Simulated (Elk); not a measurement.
# Collinear magnetic orders of SrMn2P2 with Elk

A self-consistent run ends on one state, which hangs on the start. Several orders of SrMn2P2 are started in Elk and their energies compared.

Method: PBE; all-electron APW+lo, Dirac cores, scalar-relativistic bands, in Elk 11.2.3 (patched build).

**1. The starting structure**

It takes space group P-3m1 (No. 164, trigonal). Conventional cell: a = 3.852 Å, b = 3.852 Å, c = 7.126 Å, α = 90.00°, β = 90.00°, γ = 120.00°. Sr has 6 P at 3.06 Å nearest. Mn has 4 P at 2.27 to 2.32 Å nearest. Nearest to P lie 4 Mn at 2.27 to 2.32 Å and 3 Sr at 3.06 Å. Farther neighbours are not listed.

Coordinates:

```cif
data_structure
_symmetry_space_group_name_H-M 'P 1'
_symmetry_Int_Tables_number 1
_cell_length_a 3.8517
_cell_length_b 3.8517
_cell_length_c 7.1257
_cell_angle_alpha 90.000
_cell_angle_beta 90.000
_cell_angle_gamma 120.000
_cell_volume 91.55
loop_
_atom_site_label
_atom_site_type_symbol
_atom_site_fract_x
_atom_site_fract_y
_atom_site_fract_z
_atom_site_occupancy
Sr1 Sr 0.00000 0.00000 0.00000 1
Mn2 Mn 0.66667 0.33333 0.38777 1
Mn3 Mn 0.33333 0.66667 0.61223 1
P4 P 0.66667 0.33333 0.70594 1
P5 P 0.33333 0.66667 0.29406 1
```

The cell comes from a database of computed structures and need not be the stable phase.

**2. Start 1: ferro ++**

The parallel start comes first: it fits the smallest cell, keeps the most symmetry and shows whether parallel moments form.

The last three numbers of an atom's line are a seed field in its sphere. It points against the wanted moment and shrinks by the factor reducebf each loop.

Input file elk.in:

```
tasks
  0
  33
  73

xctype
  20

rgkmax
  7.0

nempty
  8

swidth
  0.005512

reducebf
  0.5

epsengy
  1e-05

maxscl
  100

lmaxi
  3

spinpol
  .true.

sppath
  './'

avec
  7.27870795991 0.00000000000 0.00000000000
  -3.63935397995 6.30354600004 0.00000000000
  0.00000000000 0.00000000000 13.46571026337

atoms
  3
  'Sr.in'
  1
  0.0000000000 0.0000000000 0.0000000000   0.000000 0.000000 0.000000
  'Mn.in'
  2
  0.6666666700 0.3333333300 0.3877740000   0.000000 0.000000 -0.175000
  0.3333333300 0.6666666700 0.6122260000   0.000000 0.000000 -0.175000
  'P.in'
  2
  0.6666666700 0.3333333300 0.7059410000   0.000000 0.000000 0.000000
  0.3333333300 0.6666666700 0.2940590000   0.000000 0.000000 0.000000

ngridk
  14 14 6

plot3d
  0 0 0
  1 0 0
  0 1 0
  0 0 1
  20 20 36
```

Command:

```console
$ OMP_NUM_THREADS=4 elk
```

Numbers of over 12 decimals in the logs are rounded to 6 here.

The log of the run:

```text
Warning(init1): few empty states an atom for a second variation :    8.000000000
 they are its basis, with spin, DFT+U, afieldc (12 by default), in Hartree-Fock and RDMFT; 30 and more for pressures
Warning(gndstate): core states of species 3 leak from the muffin-tin :   0.8762459930E-03

--- INFO.OUT ---
┌─────────────────────────┐
│ Elk code version 11.2.3 │
└─────────────────────────┘

All units are atomic (Hartree, Bohr, etc.)

┌─────────────────────────────────────────────────┐
│ Ground-state run starting from atomic densities │
└─────────────────────────────────────────────────┘

Lattice vectors :
   7.278707960       0.000000000       0.000000000
  -3.639353980       6.303546000       0.000000000
   0.000000000       0.000000000       13.46571026

Reciprocal lattice vectors :
  0.8632281089      0.4983849810      -0.000000000
   0.000000000      0.9967699620       0.000000000
   0.000000000      -0.000000000      0.4666063048

Unit cell volume      :    617.8292806
Brillouin zone volume :   0.4014866586

Muffin-tin inner radius fraction :   0.1000000000E-01

Nuclei treated as point charges

Species : 1 (Sr)
 parameters loaded from : Sr.in
 name : strontium
 nuclear charge    :   -38.00000000
 electronic charge :    38.00000000
 atomic mass :    159721.4892
 muffin-tin radius :    2.600000000
 number of radial points in muffin-tin :   1193
 inner part over the whole radius :   0.9909106339E-02
 number on inner part of muffin-tin    :    847
 approximate nuclear radius :   0.8067967193E-04
 number of mesh points to nuclear radius :    415
 atomic positions (lattice), magnetic fields (Cartesian) :
  1 :   0.00000000  0.00000000  0.00000000    0.00000000  0.00000000  0.00000000

Species : 2 (Mn)
 parameters loaded from : Mn.in
 name : manganese
 nuclear charge    :   -25.00000000
 electronic charge :    25.00000000
 atomic mass :    100145.9370
 muffin-tin radius :    2.209223289
 number of radial points in muffin-tin :    993
 inner part over the whole radius :   0.9885921301E-02
 number on inner part of muffin-tin    :    698
 approximate nuclear radius :   0.7074591925E-04
 number of mesh points to nuclear radius :    332
 atomic positions (lattice), magnetic fields (Cartesian) :
  1 :  -0.33333333  0.33333333  0.38777400    0.00000000  0.00000000 -0.17500000
  2 :   0.33333333 -0.33333333 -0.38777400    0.00000000  0.00000000 -0.17500000

Species : 3 (P)
 parameters loaded from : P.in
 name : phosphorus
 nuclear charge    :   -15.00000000
 electronic charge :    15.00000000
 atomic mass :    56461.71230
 muffin-tin radius :    2.025121348
 number of radial points in muffin-tin :    793
 inner part over the whole radius :   0.9854957698E-02
 number on inner part of muffin-tin    :    552
 approximate nuclear radius :   0.6081821256E-04
 number of mesh points to nuclear radius :    250
 atomic positions (lattice), magnetic fields (Cartesian) :
  1 :  -0.33333333  0.33333333 -0.29405900    0.00000000  0.00000000  0.00000000
  2 :   0.33333333 -0.33333333  0.29405900    0.00000000  0.00000000  0.00000000

Total number of atoms per unit cell :    5
Total muffin-tin volume :    233.5312778
 ratio of muffin-tin to unit cell volume :   0.3779867435

Spin treatment :
 spin-polarised
 global magnetic field (Cartesian) :    0.000000000       0.000000000       0.000000000
 collinear magnetisation in z-direction

Number of Bravais lattice symmetries :   24
Number of crystal symmetries         :   12
Crystal has inversion symmetry
Real symmetric eigensolver will be used

k-point grid :     14    14     6
k-point offset :    0.000000000       0.000000000       0.000000000
k-point set is reduced with full crystal symmetry group
Total number of k-points :      128

Muffin-tin radius times maximum |G+k| :    7.000000000
 using average radius
Maximum |G+k| for APW functions       :    3.162072684
Maximum (1/2)|G+k|²                   :    4.999351829
Maximum |G| for potential and density :    12.00000000
Constant for pseudocharge density :    8
 order of it for each species :   15  15  15
 order of it for pair densities of each species (exact exchange by exxq0 0: 15) :   13  10   7
Radial integration step length :    1

G-vector grid sizes :     28    28    54
Number of G-vectors :    17979

Maximum angular momentum used for
 APW functions            :    8
 outer part of muffin-tin :    6
 inner part of muffin-tin :    3

Total nuclear charge    :   -118.0000000
Total core charge       :    68.00000000
Total valence charge    :    50.00000000
Total excess charge     :    0.000000000
Total electronic charge :    118.0000000

Effective Wigner radius, rₛ :    1.077207305

Number of empty states         :     40
Total number of valence states :    132
Total number of core states    :     68

Third-order local-orbitals added for an l without core states : T
Total number of local-orbitals :     64

Exchange-correlation functional :     20     0     0
 Perdew-Burke-Ernzerhof, Phys. Rev. Lett. 77, 3865 (1996)
 gradient requirement :    1
 generalised gradient approximation (GGA)

Smearing type :    3
 Fermi-Dirac
Smearing width :   0.5512000000E-02
Effective electronic temperature (K) :    1740.551937

Mixing type :    3
 Broyden mixing, J. Phys. A: Math. Gen. 17, L317 (1984)

Kohn-Sham potential initialised from atomic data

┌──────────────────────────────┐
│ Self-consistent loop started │
└──────────────────────────────┘

┌─────────────────┐
│ Loop number : 1 │
└─────────────────┘

Energies :
 Fermi                       :     0.159674
 sum of occupied eigenvalues :     -3605.3679875431
 electron kinetic            :      6308.3240231902
 core electron kinetic       :      6006.1749672656
 Coulomb                     :     -12234.452729223
 Coulomb potential           :     -9566.4632730058
 nuclear-nuclear             :     -836.49162167541
 electron-nuclear            :     -13249.189392531
 Hartree                     :      1851.2282849836
 Madelung                    :     -7451.2210927199
 xc potential                :     -347.02265742465
 xc effective B-field        :    -0.186272
 external B-field            :      0.000000
 exchange                    :     -251.22486762758
 correlation                 :     -5.379427
 electron entropic           :    -0.98501657970855E-02
 total energy                :     -6182.7428507998
 (external B-field energy excluded from total)

Density of states at Fermi energy :    94.97178922
 (states/Hartree/unit cell)

Estimated indirect band gap :   0.8994877100E-04
 from k-point 7 to k-point 126
Estimated direct band gap   :   0.3242670654E-02
 at k-point 35

Charges :
 core                        :    68.00000000
[...]
atom 2                    :    2.167720665
  species : 3 (P)
   atom 1                    :  -0.7367112056E-01
   atom 2                    :  -0.7367112056E-01
 total in muffin-tins        :    4.188068485
 total moment                :    4.357736545

┌─────────────────┐
│ Loop number : 2 │
└─────────────────┘

Energies :
 Fermi                       :     0.161469
 sum of occupied eigenvalues :     -3605.2328265665
 electron kinetic            :      6309.6520381281
 core electron kinetic       :      6005.8864876772
 Coulomb                     :     -12234.308304085
 Coulomb potential           :     -9566.7350002589
 nuclear-nuclear             :     -836.49162167541
 electron-nuclear            :     -13248.624103807
 Hartree                     :      1850.8074213969
 Madelung                    :     -7450.9408039558
 xc potential                :     -347.96979150558
 xc effective B-field        :    -0.186313
 external B-field            :      0.000000
 exchange                    :     -251.20332837563
 correlation                 :     -5.379323
 electron entropic           :    -0.98764035156428E-02
 total energy                :     -6181.2487934242
 (external B-field energy excluded from total)

Density of states at Fermi energy :    95.32034584
 (states/Hartree/unit cell)

Estimated indirect band gap :   0.1192961537E-03
 from k-point 51 to k-point 50
Estimated direct band gap   :   0.3316072084E-02
 at k-point 35

Charges :
 core                        :    68.00000000
 valence                     :    50.00000000
 interstitial                :    8.728710293
 muffin-tins (core leakage)
  species : 1 (Sr)
   atom 1                    :    35.92111000     (  0.2901085117E-04)
  species : 2 (Mn)
   atom 1                    :    23.67290206     ( -0.2199021001E-06)
   atom 2                    :    23.67290206     ( -0.2199021001E-06)
  species : 3 (P)
   atom 1                    :    13.00218779     (  0.8911300335E-03)
   atom 2                    :    13.00218779     (  0.8911300335E-03)
 total in muffin-tins        :    109.2712897
 total calculated charge     :    117.9979496
 total charge                :    118.0000000
 error                       :   0.2050352264E-02

Moments :
 interstitial                :   0.1712683224
 muffin-tins
  species : 1 (Sr)
   atom 1                    :  -0.1482511192E-04
  species : 2 (Mn)
   atom 1                    :    2.167647763
   atom 2                    :    2.167647763
  species : 3 (P)
   atom 1                    :  -0.7344682110E-01
   atom 2                    :  -0.7344682110E-01
 total in muffin-tins        :    4.188387058
 total moment                :    4.359655381

RMS change in Kohn-Sham potential (target) :    4.051340824     (  0.1000000000E-05)
Absolute change in total energy (target)   :    1.494057376     (  0.1000000000E-04)

[... loops 3 to 21 left out ...]

┌──────────────────┐
│ Loop number : 22 │
└──────────────────┘

Energies :
 Fermi                       :     0.275236
 sum of occupied eigenvalues :     -3593.8125914813
 electron kinetic            :      6308.1936854260
 core electron kinetic       :      6005.4918204281
 Coulomb                     :     -12233.262173090
 Coulomb potential           :     -9569.0575927337
 nuclear-nuclear             :     -836.49162167541
 electron-nuclear            :     -13244.096705926
 Hartree                     :      1847.3261545118
 Madelung                    :     -7448.7333767231
 xc potential                :     -332.78427411499
 xc effective B-field        :    -0.164411
 external B-field            :      0.000000
 exchange                    :     -251.00441931300
 correlation                 :     -5.383580
 electron entropic           :    -0.10119440971723E-01
 total energy                :     -6181.4666060433
 (external B-field energy excluded from total)

Density of states at Fermi energy :    98.58078977
 (states/Hartree/unit cell)

Estimated indirect band gap :   0.5257003291E-03
 from k-point 128 to k-point 64
Estimated direct band gap   :   0.2418609378E-02
 at k-point 35

Charges :
 core                        :    68.00000000
 valence                     :    50.00000000
 interstitial                :    9.032886340
 muffin-tins (core leakage)
  species : 1 (Sr)
   atom 1                    :    36.04942343     (  0.2855232853E-04)
  species : 2 (Mn)
   atom 1                    :    23.53113398     ( -0.2199030043E-06)
   atom 2                    :    23.53113398     ( -0.2199030043E-06)
  species : 3 (P)
   atom 1                    :    12.92771113     (  0.8762460428E-03)
   atom 2                    :    12.92771113     (  0.8762460428E-03)
 total in muffin-tins        :    108.9671137
 total calculated charge     :    117.9979939
 total charge                :    118.0000000
 error                       :   0.2006068781E-02

Moments :
 interstitial                :   0.2089934890
 muffin-tins
  species : 1 (Sr)
   atom 1                    :   0.2248196599E-03
  species : 2 (Mn)
   atom 1                    :    2.015005953
   atom 2                    :    2.015005953
  species : 3 (P)
   atom 1                    :  -0.8577237189E-01
   atom 2                    :  -0.8577237189E-01
 total in muffin-tins        :    3.858691981
 total moment                :    4.067685470

RMS change in Kohn-Sham potential (target) :   0.3184563220E-06 (  0.1000000000E-05)
Absolute change in total energy (target)   :   0.3594832378E-06 (  0.1000000000E-04)

Convergence targets achieved

┌──────────────────┐
│ Loop number : 23 │
└──────────────────┘

Energies :
 Fermi                       :     0.275236
 sum of occupied eigenvalues :     -3593.8125958856
 electron kinetic            :      6308.1936651111
 core electron kinetic       :      6005.4918137590
 Coulomb                     :     -12233.262160121
 Coulomb potential           :     -9569.0576069509
 nuclear-nuclear             :     -836.49162167541
 electron-nuclear            :     -13244.096665723
 Hartree                     :      1847.3261272768
 Madelung                    :     -7448.7333566460
 xc potential                :     -332.78424554640
 xc effective B-field        :    -0.164408
 external B-field            :      0.000000
 exchange                    :     -251.00441601722
 correlation                 :     -5.383580
 electron entropic           :    -0.10119486584185E-01
 total energy                :     -6181.4666103253
 (external B-field energy excluded from total)

Density of states at Fermi energy :    98.58124052
 (states/Hartree/unit cell)

Estimated indirect band gap :   0.5255841672E-03
 from k-point 128 to k-point 64
Estimated direct band gap   :   0.2419216220E-02
 at k-point 35

Charges :
 core                        :    68.00000000
 valence                     :    50.00000000
 interstitial                :    9.032887443
 muffin-tins (core leakage)
  species : 1 (Sr)
   atom 1                    :    36.04942367     (  0.2855232651E-04)
  species : 2 (Mn)
   atom 1                    :    23.53113335     ( -0.2199032370E-06)
   atom 2                    :    23.53113335     ( -0.2199032370E-06)
  species : 3 (P)
   atom 1                    :    12.92771110     (  0.8762459930E-03)
   atom 2                    :    12.92771110     (  0.8762459930E-03)
 total in muffin-tins        :    108.9671126
 total calculated charge     :    117.9979939
 total charge                :    118.0000000
 error                       :   0.2006068656E-02

Moments :
 interstitial                :   0.2089974789
 muffin-tins
  species : 1 (Sr)
   atom 1                    :   0.2260349767E-03
  species : 2 (Mn)
   atom 1                    :    2.014986571
   atom 2                    :    2.014986571
  species : 3 (P)
   atom 1                    :  -0.8577142167E-01
   atom 2                    :  -0.8577142167E-01
 total in muffin-tins        :    3.858656333
 total moment                :    4.067653812

┌──────────────────────────────┐
│ Self-consistent loop stopped │
└──────────────────────────────┘

Warning : core states of species 3 leak from the muffin-tin :   0.8762459930E-03

Wrote STATE.OUT
```

Run time: 14 min. Hardware: 4 threads of Arm Neoverse V1, shared host; peak memory 0.76 GiB.

Spin moment in the muffin-tin sphere by atom:

| atom | spin moment in the muffin-tin sphere (μB) |
| --- | --- |
| Sr1 | 0.00 |
| Mn2 | 2.01 |
| Mn3 | 2.01 |
| P4 | -0.09 |
| P5 | -0.09 |

Read from the output:

```yaml
density_of_states_at_the_fermi_level: 3.623 states/eV/cell
moment_between_the_spheres: 0.2090 μB
magnetization: 4.068 μB
final_state: ferromagnetic
```

After 23 cycles the largest moment stands at 2.01 μB.

(Continued in part 2 of 3.)

[Logs and program files are shortened in this print: banners, set-up blocks, solver, clock and traceback lines can be left out without a mark of their own.]

[Logs are printed without paths, hosts, clocks, repeated set-up lines and the standing remarks that a program may print on its own settings, such as how far it seeks lower states.]

[Hosts, paths, dates, database ids (printed as entryN), source tags and the programs' standing remarks are cut or masked in the printed files.]

[Where a cell is said to come from a database of computed structures, the database is the Materials Project.]
